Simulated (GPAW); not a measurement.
# CaCu2S2: convergence and level of theory in optics, part 2 of 2

How far do the settings move the optical read-outs of CaCu2S2?

GPAW 26.7.0; DFT, revPBE, plane-wave PAW (GPAW data sets), scalar-relativistic, RPA, optical limit.

So far, electronic dielectric constant ε∞, mean over x, y and z (by symmetry where fewer were run): step 4 (dielectric function, RPA) 7.76.

## 7. Broadening, 0.3 eV

The broadening is typed; it stands in for lifetimes and for the finite mesh, and it sets peak heights.

df.py

```python
from gpaw.response.df import DielectricFunction

df = DielectricFunction('full.gpw', frequencies={'type': 'nonlinear', 'domega0': 0.03, 'omega2': 8},
                        ecut=30,
                        eta=0.3,
                        nbands=52,
                        txt='df.txt')
for direction in ['x']:
    df.get_dielectric_function(xc='RPA', direction=direction, filename=f'df_{direction}.csv')
```

Run with:

```bash
$ OMP_NUM_THREADS=1 python df.py
```

Numbers of over 12 decimals in the logs are rounded to 6 here.

The program printed:

```text
Using integrator: PointIntegrator
NonLinearFrequencyDescriptor(from 0.000 to 62.602 eV, 493 points)
Nonperiodic BCs:  [False False False]
Using integrator: PointIntegrator
NonLinearFrequencyDescriptor(from 0.000 to 62.602 eV, 493 points)
Nonperiodic BCs:  [False False False]

Calculating chi0 body with:
    Ground state adapter containing:
    Number of spins: 1
    Number of kpoints: 864
    Number of irreducible kpoints: 100
    Number of completely occupied states: 22
    Number of partially occupied states: 22

    Linear response parametrization:
    q_c: [0.0, 0.0, 0.0]
[...]
Calculating chi0 optical extensions with:
    Ground state adapter containing:
    Number of spins: 1
    Number of kpoints: 864
    Number of irreducible kpoints: 100
    Number of completely occupied states: 22
    Number of partially occupied states: 22

    Linear response parametrization:
    Number of frequency points: 493
    Planewave cutoff: 30.0
    Number of bands: 52
    Number of planewaves: 35
    Broadening (eta): 0.3
Integrating chi0 head and wings.

Symmetries of q_c:
    Direct symmetries (Uq -> q): 12
    Indirect symmetries (TUq -> q): 0
In total 12 allowed symmetries.

100 groups of equivalent kpoints. 88.425926% reduction.

Integral kind: spectral function wings
```

It took 43 s on 1 thread of AMD EPYC 9R45, shared host; peak memory 0.32 GiB.

This step gave:

| Property | Result |
| --- | --- |
| electronic dielectric constant ε∞ along x | 7.677 |

The Im ε has structure finer than the step of the table below, so its rows give means over 0.5 eV, whole bins alone (the curve runs from 0 to 18.9 eV). Peaks (eV: height): base run 1.59: 2.10, 3.55: 9.11, 4.56: 7.23, 7.15: 7.32; broadening, 0.3 eV 3.55: 7.02, 6.66: 6.12.

The runs together. Im ε against photon energy; means over each step:

```
photon energy (eV)  base run  broadening, 0.3 eV
               0.5    0.0328               0.182
               1.0     0.344               0.541
               1.5     0.909                1.19
               2.0      1.77                2.14
               2.5      3.96                3.95
               3.0      7.19                6.04
               3.5      8.21                6.91
               4.0      7.15                6.60
               4.5      6.62                6.13
               5.0      5.54                5.40
               5.5      4.29                4.84
               6.0      5.82                5.47
               6.5      6.65                6.06
               7.0      6.79                6.04
               7.5      5.30                5.34
               8.0      5.34                5.02
               8.5      4.99                4.71
               9.0      4.54                4.15
               9.5      3.21                3.22
              10.0      2.14                2.41
              10.5      1.87                2.03
              11.0      1.68                1.82
              11.5      1.73                1.74
              12.0      1.59                1.63
              12.5      1.60                1.53
              13.0      1.26                1.32
              13.5      1.16                1.18
              14.0      1.01                1.04
              14.5     0.867               0.905
              15.0     0.686               0.774
              15.5     0.641               0.720
              16.0     0.728               0.733
              16.5     0.699               0.712
              17.0     0.654               0.678
              17.5     0.618               0.645
              18.0     0.618               0.644
              18.5     0.713               0.666
```

ε∞ along x goes from 7.72 to 7.68, at about the same cost with the bands' step included (this step alone took 43 s, against 39 s). The two runs hold different numbers of directions, so their times don't compare closely.

## 8. ALDA kernel

ALDA on top of RPA lets exchange and correlation respond too.

This step: DFT, revPBE, plane-wave PAW (GPAW data sets), scalar-relativistic, linear-response TDDFT with the ALDA kernel, optical limit (GPAW 26.7.0).

df.py

```python
from gpaw.response.df import DielectricFunction

df = DielectricFunction('full.gpw', frequencies={'type': 'nonlinear', 'domega0': 0.03, 'omega2': 8},
                        ecut=30,
                        eta=0.05,
                        nbands=52,
                        txt='df.txt')
for direction in ['x']:
    df.get_dielectric_function(xc='ALDA', direction=direction, filename=f'df_{direction}.csv')
```

Run with:

```bash
$ OMP_NUM_THREADS=1 python df.py
```

The program printed:

```text
Using integrator: PointIntegrator
NonLinearFrequencyDescriptor(from 0.000 to 62.602 eV, 493 points)
Nonperiodic BCs:  [False False False]
Using integrator: PointIntegrator
NonLinearFrequencyDescriptor(from 0.000 to 62.602 eV, 493 points)
Nonperiodic BCs:  [False False False]

Calculating chi0 body with:
    Ground state adapter containing:
    Number of spins: 1
    Number of kpoints: 864
    Number of irreducible kpoints: 100
    Number of completely occupied states: 22
    Number of partially occupied states: 22

    Linear response parametrization:
    q_c: [0.0, 0.0, 0.0]
[...]
Calculating chi0 optical extensions with:
    Ground state adapter containing:
    Number of spins: 1
    Number of kpoints: 864
    Number of irreducible kpoints: 100
    Number of completely occupied states: 22
    Number of partially occupied states: 22

    Linear response parametrization:
    Number of frequency points: 493
    Planewave cutoff: 30.0
    Number of bands: 52
    Number of planewaves: 35
    Broadening (eta): 0.05
Integrating chi0 head and wings.

Symmetries of q_c:
    Direct symmetries (Uq -> q): 12
    Indirect symmetries (TUq -> q): 0
In total 12 allowed symmetries.

100 groups of equivalent kpoints. 88.425926% reduction.

Integral kind: spectral function wings
```

The job ended after 45 s (1 thread; peak memory 0.49 GiB).

Read-outs, printed or worked out from the files:

| Item | Value |
| --- | --- |
| electronic dielectric constant ε∞ along x | 7.875 |

The Im ε has structure finer than the step of the table below, so its rows give means over 0.5 eV, whole bins alone (the curve runs from 0 to 18.9 eV). Peaks (eV: height): base run 1.59: 2.10, 3.55: 9.11, 4.56: 7.23, 7.15: 7.32; ALDA kernel 1.59: 2.08, 3.55: 9.31, 4.56: 7.34, 7.15: 7.54.

The runs together. Table of Im ε by photon energy; means over each step:

```
photon energy (eV)  base run  ALDA kernel
               0.5    0.0328       0.0330
               1.0     0.344        0.342
               1.5     0.909        0.901
               2.0      1.77         1.75
               2.5      3.96         4.02
               3.0      7.19         7.35
               3.5      8.21         8.38
               4.0      7.15         7.27
               4.5      6.62         6.71
               5.0      5.54         5.63
               5.5      4.29         4.41
               6.0      5.82         6.09
               6.5      6.65         6.97
               7.0      6.79         7.04
               7.5      5.30         5.47
               8.0      5.34         5.62
               8.5      4.99         5.20
               9.0      4.54         4.68
               9.5      3.21         3.21
              10.0      2.14         2.17
              10.5      1.87         1.91
              11.0      1.68         1.74
              11.5      1.73         1.80
              12.0      1.59         1.65
              12.5      1.60         1.64
              13.0      1.26         1.29
              13.5      1.16         1.20
              14.0      1.01         1.03
              14.5     0.867        0.892
              15.0     0.686        0.708
              15.5     0.641        0.688
              16.0     0.728        0.784
              16.5     0.699        0.740
              17.0     0.654        0.683
              17.5     0.618        0.644
              18.0     0.618        0.674
              18.5     0.713        0.744
```

ε∞ along x goes from 7.72 to 7.87, at about the same cost with the bands' step included (this step alone took 45 s, against 39 s). The two runs hold different numbers of directions, so their times don't compare closely.

## 9. Coarser mesh, 6×6×6

A change of the response mesh tests the sum over the zone.

This step: DFT, revPBE, plane-wave PAW (GPAW data sets), scalar-relativistic, bands at fixed density (GPAW 26.7.0).

nscf.py

```python
from ase.dft.bandgap import bandgap
from gpaw import GPAW, FermiDirac

calc = GPAW('gs.gpw').fixed_density(kpts={'size': (6, 6, 6), 'gamma': True}, nbands=58, convergence={'bands': 52},
                                    occupations=FermiDirac(0.001), txt='nscf.txt')
print('gap (eV)', bandgap(calc, output=None)[0])
print('direct gap (eV)', bandgap(calc, direct=True, output=None)[0])
print('top band over the Fermi level (eV)', min(calc.get_eigenvalues(kpt=k)[51] for k in range(len(calc.get_ibz_k_points()))) - calc.get_fermi_level())
calc.write('full.gpw', mode='all')
```

Run with:

```bash
$ OMP_NUM_THREADS=1 python nscf.py
```

The program printed:

```text
Diagonalizing LCAO Hamiltonian
Converting LCAO to pw mode
convergence criteria:
- Maximum integral of absolute [eigenst]ate change: 4e-08 eV^2 / valence electron
maximum number of iterations: 150

SCF iterations
|iter     |      energy | eigst |  dens |
|iter:   1||             | +3.18 |       |
|iter:   2||             | +2.00 |       |
|iter:   3||             | +0.91 |       |
[...]
|iter:  11||             | -6.64 |       |
|iter:  12||             | -7.33 |       |
|iter:  13||             | -7.88c|       |
SCF steps: 13
  __  _  _
 | _ |_)|_||  |
 |__||  | ||/\| - 26.7.0

Versions:
  Python: 3.12.14
  ASE:    3.29.0
  Numpy:  2.5.5
  Scipy:  1.18.1
  Libxc:  7.0.0

Input parameters:
  mode=PW(ecut=500.0),
  convergence={'bands': 52},
  gpts=array([21, 21, 35]),
  kpts=MonkhorstPack(size=(6, 6, 6), gamma=True),
  maxiter=150,
  nbands=58,
  occupations=Occupations(name='fermi-dirac', width=0.001, fixmagmom=False),
  parallel={},
  xc=XC(name='revPBE')

--- standard output ---
gap (eV) 1.156930
direct gap (eV) 1.156930
top band over the Fermi level (eV) 18.926558
```

Elapsed: 65 s, on 1 thread; peak memory 0.26 GiB.

Against step 3 (now k-mesh 6×6×6), the gap on the k-mesh stays at 1.16 eV.

## 10. Dielectric function on the coarser mesh, 6×6×6

This step: DFT, revPBE, plane-wave PAW (GPAW data sets), scalar-relativistic, RPA, optical limit (GPAW 26.7.0).

Edit df.py of step 8 so:

```diff
@@ -8,2 +8,2 @@
 for direction in ['x']:
-    df.get_dielectric_function(xc='ALDA', direction=direction, filename=f'df_{direction}.csv')
+    df.get_dielectric_function(xc='RPA', direction=direction, filename=f'df_{direction}.csv')
```

Run with:

```bash
$ OMP_NUM_THREADS=1 python df.py
```

The program printed:

```text
Using integrator: PointIntegrator
NonLinearFrequencyDescriptor(from 0.000 to 62.602 eV, 493 points)
Nonperiodic BCs:  [False False False]
Using integrator: PointIntegrator
NonLinearFrequencyDescriptor(from 0.000 to 62.602 eV, 493 points)
Nonperiodic BCs:  [False False False]

Calculating chi0 body with:
    Ground state adapter containing:
    Number of spins: 1
    Number of kpoints: 216
    Number of irreducible kpoints: 34
    Number of completely occupied states: 22
    Number of partially occupied states: 22

    Linear response parametrization:
    q_c: [0.0, 0.0, 0.0]
[...]
Calculating chi0 optical extensions with:
    Ground state adapter containing:
    Number of spins: 1
    Number of kpoints: 216
    Number of irreducible kpoints: 34
    Number of completely occupied states: 22
    Number of partially occupied states: 22

    Linear response parametrization:
    Number of frequency points: 493
    Planewave cutoff: 30.0
    Number of bands: 52
    Number of planewaves: 35
    Broadening (eta): 0.05
Integrating chi0 head and wings.

Symmetries of q_c:
    Direct symmetries (Uq -> q): 12
    Indirect symmetries (TUq -> q): 0
In total 12 allowed symmetries.

34 groups of equivalent kpoints. 84.259259% reduction.

Integral kind: spectral function wings
```

The job ended after 15 s (1 thread; peak memory 0.3 GiB).

Read-outs, printed or worked out from the files:

* electronic dielectric constant ε∞ along x: 8.267

The sum runs over mesh points 0.31 Å⁻¹ apart with no interpolation, so peaks are partly noise of the mesh; over so small a direct gap single mesh points weigh heavily, so ε∞, n and their changes from run to run can be far off.

The Im ε has structure finer than the step of the table below, so its rows give means over 0.5 eV, whole bins alone (the curve runs from 0 to 18.9 eV). Peaks (eV: height): base run 1.59: 2.10, 3.55: 9.11, 4.56: 7.23, 7.15: 7.32; dielectric function on the coarser mesh, 6×6×6 2.21: 9.10, 2.66: 8.65, 2.94: 8.93, 3.43: 9.59, 4.20: 7.72, 4.65: 8.27, 7.15: 7.30.

The runs together. Im ε against photon energy; means over each step:

```
photon energy (eV)  base run  dielectric function on the coarser mesh, 6×6×6
               0.5    0.0328                                          0.0552
               1.0     0.344                                            1.16
               1.5     0.909                                            1.49
               2.0      1.77                                            2.42
               2.5      3.96                                            4.72
               3.0      7.19                                            7.58
               3.5      8.21                                            7.57
               4.0      7.15                                            6.96
               4.5      6.62                                            6.67
               5.0      5.54                                            5.97
               5.5      4.29                                            4.29
               6.0      5.82                                            5.97
               6.5      6.65                                            6.07
               7.0      6.79                                            6.52
               7.5      5.30                                            5.71
               8.0      5.34                                            5.49
               8.5      4.99                                            5.21
               9.0      4.54                                            4.07
               9.5      3.21                                            3.33
              10.0      2.14                                            2.28
              10.5      1.87                                            1.96
              11.0      1.68                                            1.56
              11.5      1.73                                            1.71
              12.0      1.59                                            1.62
              12.5      1.60                                            1.48
              13.0      1.26                                            1.27
              13.5      1.16                                            1.23
              14.0      1.01                                            1.03
              14.5     0.867                                           0.919
              15.0     0.686                                           0.641
              15.5     0.641                                           0.687
              16.0     0.728                                           0.674
              16.5     0.699                                           0.643
              17.0     0.654                                           0.693
              17.5     0.618                                           0.569
              18.0     0.618                                           0.639
              18.5     0.713                                           0.788
```

ε∞ along x goes from 7.72 to 8.27, in 33 % of the base run's time with the bands' step included (this step alone took 15 s, against 39 s). The two runs hold different numbers of directions, so their times don't compare closely.

## 11. The ladder

Times include the step that made the bands; memory is that of the last step alone.

Times are for 1 thread of AMD EPYC 9R45, shared host. The series side by side:

```
no.                                             run  electronic dielectric constant ε∞ along x     time  memory (GiB)
  1                        dielectric function, RPA                                      7.724    4 min          0.32
  2          bootstrap kernel with scissors of 1 eV                                      7.277  4.1 min          0.31
  3                                     fewer bands                                      7.410  3.7 min          0.31
  4                              broadening, 0.3 eV                                      7.677  4.1 min          0.32
  5                                     ALDA kernel                                      7.875  4.1 min          0.49
  6  dielectric function on the coarser mesh, 6×6×6                                      8.267     80 s           0.3
```

## 12. Summary of results

* electronic dielectric constant ε∞, mean over x, y and z (by symmetry where fewer were run) (RPA): 7.76

In words: ε∞ moves most in “dielectric function on the coarser mesh, 6×6×6, E ∥ x” (+7 %), “bootstrap kernel with scissors of 1 eV, E ∥ x” (-6 %) and “fewer bands, E ∥ x” (-4 %). It changes by under 1 % in “broadening, 0.3 eV, E ∥ x”. On the mesh the gap is 1.16 eV and the least direct gap 1.16 eV. Across the runs of step 11 the electronic dielectric constant ε∞ along x runs from 7.28 (bootstrap kernel with scissors of 1 eV) to 8.27 (dielectric function on the coarser mesh, 6×6×6), while the wall time spans a factor of 3.1. In the base spectrum excitons and phonon-assisted transitions are missing; revPBE gaps are as a rule too small, which pulls the onset down and ε∞ up. Long-range and bootstrap kernels model the attraction of electron and hole only roughly. The curves end at 19 eV, about where the summed bands run out. In this version of GPAW the matrix elements of the optical limit are incomplete, which can lower ε − 1 by up to a tenth where first-row anions or d states rule, and shift it by more in d metals. In the base run the sum runs over mesh points 0.16 Å⁻¹ apart with no interpolation, so peaks are partly noise of the mesh; over so small a direct gap single mesh points weigh heavily, so ε∞, n and their changes from run to run can be far off.

[Machine, clock and banner lines and Python warnings are left out of the logs.]

[Logs are printed without paths, hosts, clocks, repeated set-up lines and the standing remarks that a program may print on its own settings, such as how far it seeks lower states.]

[Hosts, paths, dates, database ids (printed as entryN), source tags and the programs' standing remarks are cut or masked in the printed files.]
